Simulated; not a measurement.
# KF (Fm-3m): Ba_K, q = 0

One charge state (0) of a substitutional impurity in KF (Fm-3m), run in a cell of 54 host atoms with 1 K taken out and 1 Ba put in.

Calculated with an electronic-structure code; plane-wave PAW DFT, PBEsol and HSE06; relaxation and single points of a defect supercell.

This is a report of a sequence of runs, with most program output left out.

**1. The starting structure**

The cell holds 54 atoms: 26 K, 27 F and 1 Ba. Cell: a = 11.262 Å, b = 11.262 Å, c = 11.262 Å, α = 60.0°, β = 60.0°, γ = 60.0°. It derives from KF (space group Fm-3m). Nearest the centre at fractional (0.667, 0.667, 0.333): Ba51 at 0.00 Å, F28 at 2.65 Å, F34 at 2.65 Å, F32 at 2.65 Å, F44 at 2.65 Å, F46 at 2.65 Å, F50 at 2.65 Å, K13 at 3.75 Å.

Coordinates:

```xyz
54
Lattice="0.0000 7.9632 7.9632 7.9632 0.0000 7.9632 7.9632 7.9632 0.0000" Properties=species:S:1:pos:R:3 pbc="T T T"
K     0.0000    0.0000    0.0000
F     2.6544    2.6544    2.6544
K     2.6544    2.6544    0.0000
F     5.3088    5.3088    2.6544
K     5.3088    5.3088    0.0000
F     7.9632    7.9632    2.6544
K     2.6544    0.0000    2.6544
F     5.3088    2.6544    5.3088
K     5.3088    2.6544    2.6544
F     7.9632    5.3088    5.3088
K     7.9632    5.3088    2.6544
F    10.6177    7.9632    5.3088
K     5.3088    0.0000    5.3088
F     7.9632    2.6544    7.9632
K     7.9632    2.6544    5.3088
F    10.6177    5.3088    7.9632
K    10.6177    5.3088    5.3088
F    13.2721    7.9632    7.9632
K     0.0000    2.6544    2.6544
F     2.6544    5.3088    5.3088
K     2.6544    5.3088    2.6544
F     5.3088    7.9632    5.3088
K     5.3088    7.9632    2.6544
F     7.9632   10.6177    5.3088
K     2.6544    2.6544    5.3088
F     5.3088    5.3088    7.9632
K     5.3088    5.3088    5.3088
F     7.9632    7.9632    7.9632
K     7.9632    7.9632    5.3088
F    10.6177   10.6177    7.9632
K     5.3088    2.6544    7.9632
F     7.9632    5.3088   10.6177
K     7.9632    5.3088    7.9632
F    10.6177    7.9632   10.6177
K    10.6177    7.9632    7.9632
F    13.2721   10.6177   10.6177
K     0.0000    5.3088    5.3088
F     2.6544    7.9632    7.9632
K     2.6544    7.9632    5.3088
F     5.3088   10.6177    7.9632
K     5.3088   10.6177    5.3088
F     7.9632   13.2721    7.9632
K     2.6544    5.3088    7.9632
F     5.3088    7.9632   10.6177
K     5.3088    7.9632    7.9632
F     7.9632   10.6177   10.6177
K     7.9632   10.6177    7.9632
F    10.6177   13.2721   10.6177
K     5.3088    5.3088   10.6177
F     7.9632    7.9632   13.2721
Ba    7.9632    7.9632   10.6177
F    10.6177   10.6177   13.2721
K    10.6177   10.6177   10.6177
F    13.2721   13.2721   13.2721
```

Screening for the image-charge correction: ε∞ = 2.02, ε0 = 6.21, from a response run on this crystal (DFPT, PBEsol) at that run's own cell.

The cell's shortest repeat is 11.3 Å.

The total moment is held at 1 μB.

**2. Relaxation, PBEsol**

Each atom starts 0.05 Å or so off its site in a random direction: a symmetric start keeps its symmetry, and would miss off-centre moves and Jahn–Teller distortions. Forces are taken at one point at (¼, ¼, ¼). The electron count is odd, so at least one spin is unpaired; this run locks the moment at 1 μB.

Input file q0_M1.relax/input.yaml:

```yaml
crystal:
  lattice:
    - [0.0, 2.6544134, 2.6544134]
    - [2.6544134, 0.0, 2.6544134]
    - [2.6544134, 2.6544134, 0.0]
  atoms:
    - { symbol: K, position: [0.0, 0.0, 0.0] }
    - { symbol: F, position: [0.5, 0.5, 0.5] }
  supercell: [3, 3, 3]
  defects: [{ substitution: { at: 50, symbol: Ba } }]
basis:
  ecutwfc: 420
  xc_grid: 2
hamiltonian:
  xc: pbesol
  pseudopotentials: { kind: paw, paw: { folder: soft_1 }, xc_functional: pbe }
kpoints:
  mp_grid: { grid: [1, 1, 1], shift: [0.25, 0.25, 0.25] }
magnetization:
  spin_polarized: true
  initial_magnetization: 1
  spin_locking: { lock_magnetization: hard }
scf:
  occupations: { method: fixed }
  max_iter: 80
output:
  forces: true
  charged_corrections:
    epsilon: 2.02
    static_epsilon: 6.21
    defect_position: [0.666667, 0.666667, 0.333333]
relax:
  f_tol: 0.02
  max_steps: 60
  random_displacement: { amplitude: 0.05, seed: 6284 }
checkpoint:
  write: "../q0_M1.relax.run"
  compress: false
  write_wavefunctions: true
  write_every: 100000
```

Started as:

```console
$ dft run input.yaml --threads 4 --pin off --max-ram 14131MiB --backend cpu --events-out ev --progress --plain --runs-dir out
```

Run time: 1.7 min. Hardware: 4 threads of Arm Neoverse V1, shared host; peak memory 3.1 GiB; 6.6 min of CPU time.

Relaxation path:

| step | energy less that of the first step (eV) | largest force component (eV/Å) |
| --- | --- | --- |
| 1 | 0.0000 | 0.6861 |
| 2 | -0.3478 | 0.6794 |
| 3 | -0.6409 | 0.0121 |
| 4 | -0.6409 | 0.0120 |

The atoms that moved most (Å, from the sites as typed, ahead of the random displacement):

| atom | dx | dy | dz | length |
| --- | --- | --- | --- | --- |
| F34 | -0.099 | -0.001 | -0.001 | 0.099 |
| F44 | 0.097 | 0.004 | -0.003 | 0.098 |
| F46 | -0.003 | -0.097 | 0.001 | 0.097 |
| F28 | -0.001 | 0.000 | 0.095 | 0.095 |
| F50 | 0.003 | 0.000 | -0.095 | 0.095 |
| F32 | 0.004 | 0.094 | 0.001 | 0.094 |
| K21 | 0.054 | -0.054 | 0.002 | 0.076 |
| K33 | 0.002 | -0.055 | -0.053 | 0.076 |

The largest force component ends at 0.0120 eV/Å, within the tolerance of 0.02 eV/Å. The energy fell by 0.64 eV, counted from the randomly displaced start.

Neighbours of Ba51 at the end:

| atom | distance (Å) |
| --- | --- |
| F44 | 2.555 |
| F32 | 2.557 |
| F34 | 2.557 |
| F50 | 2.559 |
| F28 | 2.559 |
| F46 | 2.561 |
| K37 | 3.825 |
| K13 | 3.825 |
| K49 | 3.826 |
| K39 | 3.826 |
| K33 | 3.828 |
| K15 | 3.828 |
| K45 | 3.828 |
| K9 | 3.828 |
| K21 | 3.829 |
| K53 | 3.829 |

**3. Relaxation, HSE06**

A change of functional changes the forces, most of all where a carrier localises, so the structure is relaxed again under HSE06.

The sampling is now the zone centre alone.

Input file q0_M1.hrelax/input.yaml:

```yaml
crystal:
  checkpoint: "../q0_M1.relax.run"
  host: checkpoint
basis:
  ecutwfc: 420
  xc_grid: 2
hamiltonian:
  xc: hse06
  pseudopotentials: { kind: paw, paw: { folder: soft_1 } }
kpoints:
  mp_grid: { grid: [1, 1, 1] }
magnetization:
  spin_polarized: true
  initial_magnetization: 1
  spin_locking: { lock_magnetization: hard }
scf:
  occupations: { method: fixed }
  max_iter: 80
output:
  forces: true
  charged_corrections:
    epsilon: 2.02
    static_epsilon: 6.21
    defect_position: [0.666667, 0.666667, 0.333333]
relax:
  f_tol: 0.03
  max_steps: 40
  escape_saddle: false
checkpoint:
  read: "../q0_M1.relax.run"
  write: "../q0_M1.hrelax.run"
  compress: false
  write_wavefunctions: true
  write_every: 100000
```

It took 11 min on 4 threads; peak memory 2.9 GiB; 43 min of CPU time.

The steps of the relaxation:

| step | energy less that of the first step (eV) | largest force component (eV/Å) |
| --- | --- | --- |
| 1 | 0.0000 | 0.0585 |
| 2 | 0.0011 | 0.0754 |
| 3 | -0.0020 | 0.0043 |

Relaxation step 2 was tried and not accepted.

The atoms that moved most (Å):

| atom | dx | dy | dz | length |
| --- | --- | --- | --- | --- |
| F44 | -0.010 | -0.003 | 0.002 | 0.011 |
| F34 | 0.010 | 0.002 | 0.000 | 0.010 |
| F46 | 0.003 | 0.009 | -0.001 | 0.009 |
| F50 | -0.002 | 0.000 | 0.008 | 0.008 |
| F28 | 0.001 | 0.000 | -0.008 | 0.008 |
| F32 | -0.003 | -0.007 | -0.001 | 0.008 |
| F10 | 0.001 | 0.002 | -0.005 | 0.006 |
| F52 | -0.003 | -0.005 | -0.002 | 0.006 |

The largest force component ends at 0.0043 eV/Å, within the tolerance of 0.03 eV/Å. The energy fell by 0.00 eV.

Neighbours of Ba51 at the end:

| atom | distance (Å) |
| --- | --- |
| F44 | 2.566 |
| F32 | 2.566 |
| F34 | 2.567 |
| F28 | 2.567 |
| F50 | 2.567 |
| F46 | 2.568 |
| K49 | 3.829 |
| K37 | 3.830 |
| K45 | 3.830 |
| K13 | 3.830 |
| K33 | 3.830 |
| K39 | 3.830 |
| K15 | 3.830 |
| K9 | 3.830 |
| K21 | 3.830 |
| K53 | 3.831 |

**4. Single point on the relaxed structure**

The energy is taken again at one point at (¼, ¼, ¼), on the same structure. This run also reports how far each state near the gap is spread, and the spin density at the nuclei.

The sampling is now one point at (¼, ¼, ¼).

Input file q0_M1.hybq/input.yaml:

```yaml
crystal:
  checkpoint: "../q0_M1.hrelax.run"
  host: checkpoint
basis:
  ecutwfc: 420
  xc_grid: 2
hamiltonian:
  xc: hse06
  pseudopotentials: { kind: paw, paw: { folder: soft_1 } }
kpoints:
  mp_grid: { grid: [1, 1, 1], shift: [0.25, 0.25, 0.25] }
magnetization:
  spin_polarized: true
  initial_magnetization: 1
  spin_locking: { lock_magnetization: hard }
scf:
  occupations: { method: fixed }
  max_iter: 80
output:
  forces: true
  charged_corrections:
    epsilon: 2.02
    static_epsilon: 6.21
    defect_position: [0.666667, 0.666667, 0.333333]
  eigenvalues: true
  eigenstates: { localisation: true }
  populations: true
  efg: {}
  write_density: true
  write_potential: true
  volumetric_format: npy
checkpoint:
  read: "../q0_M1.hrelax.run"
  write: "../q0_M1.hybq.run"
  compress: false
  write_wavefunctions: false
  write_every: 100000
```

Elapsed: 11 min, on 4 threads; peak memory 4.7 GiB; 42 min of CPU time.

Under HSE06 at one point at (¼, ¼, ¼) the largest force component on this structure is 0.01 eV/Å.

From eigenstates.tsv, first k-point; energies on the run's zero. The participation number counts the atoms that a state is spread over, of 54; bands count from 0.

| spin | band | energy (eV) | occupation | participation | largest share on | share |
| --- | --- | --- | --- | --- | --- | --- |
| down | 210 | 0.197 | 1.00 | 12.3 | F52 | 0.15 |
| down | 211 | 0.197 | 1.00 | 12.3 | F26 | 0.15 |
| down | 212 | 0.201 | 1.00 | 16.0 | F30 | 0.09 |
| down | 213 | 0.203 | 1.00 | 12.3 | F54 | 0.11 |
| down | 214 | 0.228 | 1.00 | 16.2 | F16 | 0.08 |
| down | 215 | 0.228 | 1.00 | 16.2 | F30 | 0.08 |
| down | 216 | 8.641 | 0.00 | 53.4 | F28 | 0.02 |
| down | 217 | 9.889 | 0.00 | 12.8 | Ba51 | 0.24 |
| down | 218 | 9.950 | 0.00 | 6.6 | Ba51 | 0.35 |
| down | 219 | 9.950 | 0.00 | 6.6 | Ba51 | 0.35 |
| down | 220 | 10.071 | 0.00 | 29.4 | Ba51 | 0.13 |
| up | 211 | 0.192 | 1.00 | 12.5 | F26 | 0.15 |
| up | 212 | 0.194 | 1.00 | 16.1 | F30 | 0.09 |
| up | 213 | 0.198 | 1.00 | 12.4 | F54 | 0.11 |
| up | 214 | 0.223 | 1.00 | 16.3 | F16 | 0.08 |
| up | 215 | 0.223 | 1.00 | 16.3 | F30 | 0.08 |
| up | 216 | 8.413 | 1.00 | 53.2 | F28 | 0.02 |
| up | 217 | 9.833 | 0.00 | 16.6 | Ba51 | 0.21 |
| up | 218 | 9.908 | 0.00 | 6.6 | Ba51 | 0.35 |
| up | 219 | 9.908 | 0.00 | 6.6 | Ba51 | 0.35 |
| up | 220 | 10.014 | 0.00 | 21.9 | Ba51 | 0.16 |
| up | 221 | 10.593 | 0.00 | 48.8 | Ba51 | 0.04 |

Under HSE06 at one point at (¼, ¼, ¼), the highest filled state is spin up, spread over 53 of 54 atoms, and the lowest empty one, 0.23 eV above it, is spin down, spread over 53 of 54 atoms.

Löwdin populations of the atoms near the centre, and their excess over far atoms of the same element, which can also hold differences between inequivalent host sites (the log counts sites from 0):

| atom | distance from the centre (Å) | electrons | excess |
| --- | --- | --- | --- |
| Ba51 | 0.00 | 8.113 | - |
| F44 | 2.57 | 7.803 | -0.004 |
| F32 | 2.57 | 7.803 | -0.004 |
| F28 | 2.57 | 7.803 | -0.004 |
| F34 | 2.57 | 7.803 | -0.004 |
| F50 | 2.57 | 7.803 | -0.004 |
| F46 | 2.57 | 7.803 | -0.004 |
| K49 | 3.83 | 8.168 | 0.013 |

The largest moments in the atoms' spheres: Ba51 0.00, K9 0.00, K37 0.00, K35 0.00, K13 0.00, K21 0.00 μB.

Isotropic hyperfine couplings from the contact spin densities (Fermi contact term with core polarisation, no dipolar part), the largest:

| atom | isotope | distance from the centre (Å) | contact spin density (e/Å³) | A (MHz) |
| --- | --- | --- | --- | --- |
| Ba51 | 137Ba | 0.00 | 5.00 | 370.7 |
| F32 | 19F | 2.57 | 0.397 | 247.6 |
| F44 | 19F | 2.57 | 0.397 | 247.6 |
| F50 | 19F | 2.57 | 0.397 | 247.5 |
| F28 | 19F | 2.57 | 0.397 | 247.5 |
| F34 | 19F | 2.57 | 0.397 | 247.5 |
| F46 | 19F | 2.57 | 0.397 | 247.4 |
| F54 | 19F | 4.58 | 0.327 | 203.8 |
| F20 | 19F | 4.58 | 0.327 | 203.8 |
| F16 | 19F | 4.58 | 0.327 | 203.8 |

Valence density in the ac plane at fractional y = 0.667, through the centre, with atoms of K and Ba within 0.45 Å of it. It is the smooth field of the valence electrons, not physical close to the nuclei.

Ten even steps from '_' (0.0 e/Å³) to '@' (4.2 e/Å³), each cell a mean:
```
@@@@++..__________--##@@##::__________..**@@@@++..__________::**
==++--..____________::----::____________..--++==..____________..
________________________________________________________________
________________________________________________________________
________________________________________________________________
________________..::..________________..::..________________....
++::__________..==####==..__________..==####==..__________::++**
@@**::__________--%%@@@@==..__________==%%@@@@==__________..**@@
@@%%==..__________--##%%**::__________..==##%%++..__________::**
--==::______________..----..______________::--::..____________..
________________________________________________________________
________________________________________________________________
________________________________________________________________
________________......______________..::::..________________....
++::__________..--****--..__________::--::::::..__________..==**
@@##--__________--%%@@%%==__________..--....::::..________..==@@
@@%%++..________..==%%@@**::__________::::::..--::__________..++
--==--..____________::==--..____________..::::--::____________..
____________________________________________....________________
________________________________________________________________
________________________________________________________________
________________......________________....__________________....
==::____________--****==..__________..--++==::____________..==++
@@##::__________::##@@@@++..________..==@@@@##::__________..++@@
```
Columns run along a (11.3 Å), rows up along c (11.3 Å). Atoms in or near the plane, at fractional coordinates: K at (0.01, 0.99), K at (0.01, 0.33), K at (0.00, 0.67), K at (0.33, 0.00), K at (0.33, 0.33), K at (0.33, 0.67), K at (0.67, 0.99), Ba at (0.67, 0.33), K at (0.67, 0.67).

Electrostatic potential energy in the ac plane at fractional y = 0.667, through the centre, with atoms of K and Ba within 0.45 Å of it. With pseudopotentials it is smooth inside the atoms' cores, unlike the true potential.

Ten even steps from '_' (-42 eV) to '@' (8 eV), each cell a mean:
```
____--##@@@@@@@@%%==..__..++%%@@@@@@@@**::____::##@@@@@@@@@@**::
==--==##@@@@@@@@@@%%**====**%%@@@@@@@@@@##==--==##@@@@@@@@@@@@##
%%%%%%%%@@@@@@@@@@@@@@%%%%%%@@@@@@@@@@@@@@@@%%%%%%@@@@@@@@@@@@@@
@@@@@@@@@@@@@@@@@@@@@@@@@@@@@@@@@@@@@@@@@@@@@@@@@@@@@@@@@@@@@@@@
@@@@@@@@@@@@@@@@@@@@@@@@@@@@@@@@@@@@@@@@@@@@@@@@@@@@@@@@@@@@@@@@
%%@@@@@@@@@@@@%%##**##%%@@@@@@@@@@@@%%****##%%@@@@@@@@@@@@%%####
--**%%@@@@@@@@##==....==##@@@@@@@@@@##--....==%%@@@@@@@@%%**--..
__::**@@@@@@@@%%++______--##@@@@@@@@%%==______==%%@@@@@@@@**::__
____--##@@@@@@@@%%==..__::**@@@@@@@@@@##==..__::**@@@@@@@@%%**::
====++%%@@@@@@@@@@%%**++++##@@@@@@@@@@@@%%**++++##@@@@@@@@@@@@##
@@%%%%@@@@@@@@@@@@@@@@@@%%@@@@@@@@@@@@@@@@@@@@%%@@@@@@@@@@@@@@@@
@@@@@@@@@@@@@@@@@@@@@@@@@@@@@@@@@@@@@@@@@@@@@@@@@@@@@@@@@@@@@@@@
@@@@@@@@@@@@@@@@@@@@@@@@@@@@@@@@@@@@%%%%%%@@@@@@@@@@@@@@@@@@@@@@
%%@@@@@@@@@@@@%%####%%@@@@@@@@@@@@%%**====++##@@@@@@@@@@@@%%####
::++%%@@@@@@@@##==::::++%%@@@@@@@@%%==..____::**%%@@@@@@@@##--..
__..++%%@@@@@@%%==______==%%@@@@@@%%++..______..**%%@@@@@@##--__
____--##@@@@@@@@##--____::**@@@@@@@@%%==________==##@@@@@@@@**::
++==++##@@@@@@@@@@%%++====##%%@@@@@@@@%%++::....==##@@@@@@@@@@##
@@%%%%@@@@@@@@@@@@@@@@%%%%%%@@@@@@@@@@@@%%%%##**##%%@@@@@@@@@@@@
@@@@@@@@@@@@@@@@@@@@@@@@@@@@@@@@@@@@@@@@@@@@@@@@@@@@@@@@@@@@@@@@
@@@@@@@@@@@@@@@@@@@@@@@@@@@@@@@@@@@@@@@@@@@@@@@@@@@@@@@@@@@@@@@@
%%@@@@@@@@@@@@%%######%%@@@@@@@@@@@@%%####%%@@@@@@@@@@@@@@%%####
--**%%@@@@@@@@%%++::::==##@@@@@@@@@@##==::--**%%@@@@@@@@@@##==::
__..++%%@@@@@@%%++..____--##@@@@@@@@##--____..++%%@@@@@@@@##--__
```
Columns run along a (11.3 Å; values clipped at the 3rd and 97th percentile), rows up along c (11.3 Å). Atoms in or near the plane, at fractional coordinates: K at (0.01, 0.99), K at (0.01, 0.33), K at (0.00, 0.67), K at (0.33, 0.00), K at (0.33, 0.33), K at (0.33, 0.67), K at (0.67, 0.99), Ba at (0.67, 0.33), K at (0.67, 0.67).

From the caveats of place-levels on the HSE06 run of this state at one point at (¼, ¼, ¼), each cut to its opening words:

- charge 0 (1 μB): its alignment with the host at atomic sites is doubtful: the cell is too small to show whether the defect's potential has decayed: take a larger one
- charge 0 (1 μB): flagged: gap may close across zone
- charge 0 (1 μB): flagged: stability check not made

**5. Outcome**

| Quantity | Value |
| --- | --- |
| charge | 0 |
| total moment | 1.00 μB, locked in the input |
| energy gained in the first finished relaxation of this state as set up | 0.64 eV, from the randomly displaced start |
| largest displacement from the ideal sites (HSE06) | 0.09 Å, counted against the far atoms |
| neighbours of Ba51 (HSE06) | F 2.57, F 2.57, F 2.57, F 2.57, F 2.57, F 2.57 Å |
| move of Ba51 off its site | 0.00 Å |
| highest filled state at the first k-point | spin up, spread over 53 of 54 atoms |
| lowest empty state at the first k-point | 0.23 eV above it, spin down, spread over 53 of 54 atoms |
| largest moment in an atom's sphere | 0.00 μB on Ba51, 0.0 Å from the centre; 7 or more others come within a tenth of that |

At charge 0 the cell relaxes by 0.64 eV from its start (a figure that depends in part on that start) in its first finished relaxation; after the last one (HSE06) atoms stand up to 0.09 Å from the ideal sites; at the first k-point the highest filled state is spread over 53 of 54 atoms and the lowest empty one lies 0.23 eV above it. place-levels (HSE06) holds charge 0 at 1 μB, and puts (+1/0) at 8.04 eV above the valence top, with a gap of 8.29 eV. The energy fell by 0.641 eV from the randomly displaced start; against the sites as typed, F34 ends farthest off, by 0.10 Å. Under HSE06, from the first step to the last the energy fell by 0.002 eV, and the largest move was 0.011 Å (F44 and 1 other atom alike). Under HSE06 the spin or a carrier reads as spread out; as far as it is, those hyperfine couplings shrink as the cell grows and aren't those of a centre alone. Keep in mind: one k-point off the zone centre stands for the whole zone; spin–orbit coupling, which can matter with heavy atoms, is left out.

[Logs are printed without paths, hosts, clocks, repeated set-up lines and the standing remarks that a program may print on its own settings, such as how far it seeks lower states.]

[Hosts, paths, dates, database ids (printed as entryN), source tags and the programs' standing remarks are cut or masked in the printed files.]

[A defect's name tells the site on which it was built; relaxed atoms can leave that site.]

[For some hosts the program warned that the k-mesh of the response run may be too coarse for force constants and the static dielectric constant; such warnings are not shown here.]
